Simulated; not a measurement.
# AlPO4 (P3_121): the host for defect calculations

Aim: the runs on the perfect crystal AlPO4 (P3_121) that a defect calculation needs first.

Calculated with an electronic-structure code; plane-wave PAW DFT, LDA; single point of the host's primitive cell on a dense mesh, in the first sound run; inputs show where later runs differ.

This is a report of a sequence of runs, with most program output left out.

## (1) Starting point

The structure is trigonal, space group P3_121 (No. 152). The conventional cell has a = 4.886 Å, b = 4.886 Å, c = 10.848 Å, α = 90.00°, β = 90.00°, γ = 120.00°. Al has 4 O at 1.73 to 1.74 Å nearest. Nearest to P lie 4 O at 1.53 Å. O has 1 P at 1.53 Å and 1 Al at 1.74 Å nearest. O has 1 P at 1.53 Å and 1 Al at 1.73 Å nearest. Farther neighbours and most contacts between anions are not listed.

## (2) Primitive cell on a dense mesh

A dense mesh gives the host's converged energy, against which the supercell's sampling is tested.

Contents of dense/input.yaml:

```yaml
crystal:
  lattice:
    - [4.8855066496, 2.85e-08, 0.0]
    - [-2.4427533495, 4.2309728546, 0.0]
    - [0.0, 0.0, 10.8476366145]
  atoms:
    - { symbol: Al, position: [0.4614572625, 0.0, 0.3333333333] }
    - { symbol: Al, position: [0.0, 0.4614572625, 0.6666666667] }
    - { symbol: Al, position: [0.5385427375, 0.5385427375, 0.0] }
    - { symbol: P, position: [0.4605629461, 0.0, 0.8333333333] }
    - { symbol: P, position: [0.0, 0.4605629461, 0.1666666667] }
    - { symbol: P, position: [0.5394370539, 0.5394370539, 0.5] }
    - { symbol: O, position: [0.2663205625, 0.4109556809, 0.1197085146] }
    - { symbol: O, position: [0.5890443191, 0.8553648816, 0.4530418479] }
    - { symbol: O, position: [0.1446351184, 0.7336794375, 0.7863751813] }
    - { symbol: O, position: [0.8553648816, 0.5890443191, 0.5469581521] }
    - { symbol: O, position: [0.7336794375, 0.1446351184, 0.2136248187] }
    - { symbol: O, position: [0.4109556809, 0.2663205625, 0.8802914854] }
    - { symbol: O, position: [0.4149921099, 0.3010531199, 0.3942738334] }
    - { symbol: O, position: [0.6989468801, 0.11393899, 0.7276071667] }
    - { symbol: O, position: [0.88606101, 0.5850078901, 0.0609405] }
    - { symbol: O, position: [0.11393899, 0.6989468801, 0.2723928333] }
    - { symbol: O, position: [0.5850078901, 0.88606101, 0.9390595] }
    - { symbol: O, position: [0.3010531199, 0.4149921099, 0.6057261666] }
basis:
  ecutwfc: 420
  xc_grid: 2
hamiltonian:
  xc: lda
kpoints:
  mp_grid: { grid: [7, 7, 3] }
scf:
  occupations: { method: fermi_dirac, width: 0.01 }
  max_iter: 80
```

On the command line:

```sh
dft run input.yaml --threads 4 --pin off --max-ram 15073MiB --backend cpu --events-out ev --progress --plain --runs-dir out
```

Run time: 5.3 s. Hardware: 4 threads of Arm Neoverse V2, shared host; peak memory 0.67 GiB; 20 s of CPU time.

## (3) Self-consistent run

This step: plane-wave PAW DFT, LDA; single point of the defect-free supercell, a test of its k-points.

System of this step: AlPO4 (P3_121). The cell holds 216 atoms: 36 Al, 36 P and 144 O. Its edges and angles: a = 14.657 Å, b = 16.924 Å, c = 10.848 Å, α = 90.0°, β = 90.0°, γ = 90.0°.

Contents of pristine.sampling/input.yaml:

```yaml
crystal:
  lattice:
    - [14.6565199487, 8.56e-08, 0.0]
    - [-9.89e-08, 16.9238914756, 0.0]
    - [0.0, 0.0, 10.8476366145]
  atoms:
    - { symbol: Al, position: [0.1538190875, 0.0, 0.3333333333] }
    - { symbol: Al, position: [0.3204857542, 0.25, 0.3333333333] }
    - { symbol: Al, position: [0.0897571229, 0.3653643156, 0.6666666667] }
    - { symbol: Al, position: [0.2564237896, 0.1153643156, 0.6666666667] }
    - { symbol: Al, position: [0.0897571229, 0.1346356844, 0.0] }
    - { symbol: Al, position: [0.2564237896, 0.3846356844, 0.0] }
    - { symbol: P, position: [0.153520982, 0.0, 0.8333333333] }
    - { symbol: P, position: [0.3201876487, 0.25, 0.8333333333] }
    - { symbol: P, position: [0.0899061757, 0.3651407365, 0.1666666667] }
    - { symbol: P, position: [0.2565728423, 0.1151407365, 0.1666666667] }
    - { symbol: P, position: [0.0899061757, 0.1348592635, 0.5] }
    - { symbol: P, position: [0.2565728423, 0.3848592635, 0.5] }
    - { symbol: O, position: [0.0202809073, 0.1027389202, 0.1197085146] }
    - { symbol: O, position: [0.186947574, 0.3527389202, 0.1197085146] }
    - { symbol: O, position: [0.0537872928, 0.2138412204, 0.4530418479] }
    - { symbol: O, position: [0.2204539594, 0.4638412204, 0.4530418479] }
    - { symbol: O, position: [0.0925984666, 0.4334198594, 0.7863751813] }
    - { symbol: O, position: [0.2592651332, 0.1834198594, 0.7863751813] }
    - { symbol: O, position: [0.0202809073, 0.3972610798, 0.5469581521] }
    - { symbol: O, position: [0.186947574, 0.1472610798, 0.5469581521] }
    - { symbol: O, position: [0.0537872928, 0.2861587796, 0.2136248187] }
    - { symbol: O, position: [0.2204539594, 0.0361587796, 0.2136248187] }
    - { symbol: O, position: [0.0925984666, 0.0665801406, 0.8802914854] }
    - { symbol: O, position: [0.2592651332, 0.3165801406, 0.8802914854] }
    - { symbol: O, position: [0.0881551833, 0.07526328, 0.3942738334] }
    - { symbol: O, position: [0.25482185, 0.32526328, 0.3942738334] }
    - { symbol: O, position: [0.047325795, 0.2784847475, 0.7276071667] }
    - { symbol: O, position: [0.2139924617, 0.0284847475, 0.7276071667] }
    - { symbol: O, position: [0.0311856883, 0.3962519725, 0.0609405] }
    - { symbol: O, position: [0.197852355, 0.1462519725, 0.0609405] }
[... 180 atom lines left out ...]
    - { symbol: O, position: [0.75482185, 0.92473672, 0.2723928333] }
    - { symbol: O, position: [0.9214885167, 0.67473672, 0.2723928333] }
    - { symbol: O, position: [0.7139924617, 0.7215152525, 0.9390595] }
    - { symbol: O, position: [0.8806591284, 0.9715152525, 0.9390595] }
    - { symbol: O, position: [0.697852355, 0.6037480275, 0.6057261666] }
    - { symbol: O, position: [0.8645190217, 0.8537480275, 0.6057261666] }
basis:
  ecutwfc: 420
  xc_grid: 2
hamiltonian:
  xc: lda
kpoints:
  mp_grid: { grid: [1, 1, 1] }
scf:
  occupations: { method: fermi_dirac, width: 0.01 }
  max_iter: 80
```

The job ended after 45 s (4 threads; peak memory 4.4 GiB; 2.9 min of CPU time).

This step gave:

```
energy over dense mesh : -8.97e-5 eV/atom
```

## (4) Defect free supercell relaxed from its symmetric sites

This cell, the one that will hold the defects, is built from the relaxed host. Its coarser k-points can move the atoms a little, so it is relaxed from the symmetric sites, as the reference for the test of stability.

This step: plane-wave PAW DFT, LDA; relaxation of the defect-free supercell from its symmetric sites.

pristine.symmetric/input.yaml, as its differences from pristine.sampling/input.yaml of step 3:

```diff
@@ -53 +53,12 @@
   max_iter: 80
+output:
+  forces: true
+relax:
+  f_tol: 0.01
+  max_steps: 60
+  escape_saddle: false
+checkpoint:
+  write: "../pristine.symmetric.run"
+  compress: false
+  write_wavefunctions: false
+  write_every: 100000
```

It took 76 s on 4 threads; peak memory 4.4 GiB; 4.9 min of CPU time.

Hardly anything moved in the relaxation; the energy changed by under 0.2 meV an atom.

## (5) Defect free supercell relaxed from displaced atoms

This step: plane-wave PAW DFT, LDA; relaxation of the defect-free supercell from random displacements, a test of the host's stability.

pristine.rattled/input.yaml, as its differences from pristine.symmetric/input.yaml of step 4:

```diff
@@ -57,6 +57,6 @@
   f_tol: 0.01
-  max_steps: 60
-  escape_saddle: false
+  max_steps: 120
+  random_displacement: { amplitude: 0.08, seed: 57 }
 checkpoint:
-  write: "../pristine.symmetric.run"
+  write: "../pristine.rattled.run"
   compress: false
```

Run time: 3.8 min. Hardware: 4 threads; peak memory 4.5 GiB; 15 min of CPU time.

The steps of the relaxation:

| step | energy less that of the first step (eV) | largest force component (eV/Å) |
| --- | --- | --- |
| 1 | 0.0000 | 9.4619 |
| 2 | -14.0541 | 5.6127 |
| 3 | -23.9855 | 0.1850 |
| 4 | -24.0325 | 0.0088 |
| 5 | -24.0325 | 0.0088 |

The atoms that moved most (Å, from the sites as typed, ahead of the random displacement, the mean shift of all atoms taken out):

| atom | dx | dy | dz | length |
| --- | --- | --- | --- | --- |
| O201 | -0.014 | 0.006 | -0.006 | 0.016 |
| O209 | -0.002 | 0.012 | 0.001 | 0.013 |
| O215 | 0.002 | 0.012 | 0.000 | 0.012 |
| O134 | -0.009 | -0.004 | 0.004 | 0.011 |
| O89 | 0.002 | 0.004 | -0.009 | 0.010 |
| O195 | 0.002 | 0.003 | -0.009 | 0.009 |
| O126 | -0.004 | 0.008 | -0.001 | 0.008 |
| O104 | 0.006 | -0.006 | 0.001 | 0.008 |

The relaxation ends 111 meV an atom lower than the displaced start, with a largest force component of 0.0088 eV/Å.

## (6) Outcome

```json
{"supercell relaxed in its symmetry less the displaced and relaxed one": "-0.001 eV", "energy an atom at the zone centre alone less that on the dense mesh": "0.000 eV"}
```

**Reading.** Step 5: The energy fell by 24.033 eV from the randomly displaced start; against the sites as typed, O201 ends farthest off, by 0.02 Å, once the mean shift is taken out. The displaced cell ends within 0.01 eV of the symmetric one relaxed in its symmetry, so no lower structure shows in this supercell. All at zero temperature.

[Logs are printed without paths, hosts, clocks, repeated set-up lines and the standing remarks that a program may print on its own settings, such as how far it seeks lower states.]

[Hosts, paths, dates, database ids (printed as entryN), source tags and the programs' standing remarks are cut or masked in the printed files.]

[Runs of the host that timed out are not shown.]

[For some hosts the program warned that the k-mesh of the response run may be too coarse for force constants and the static dielectric constant; such warnings are not always shown.]
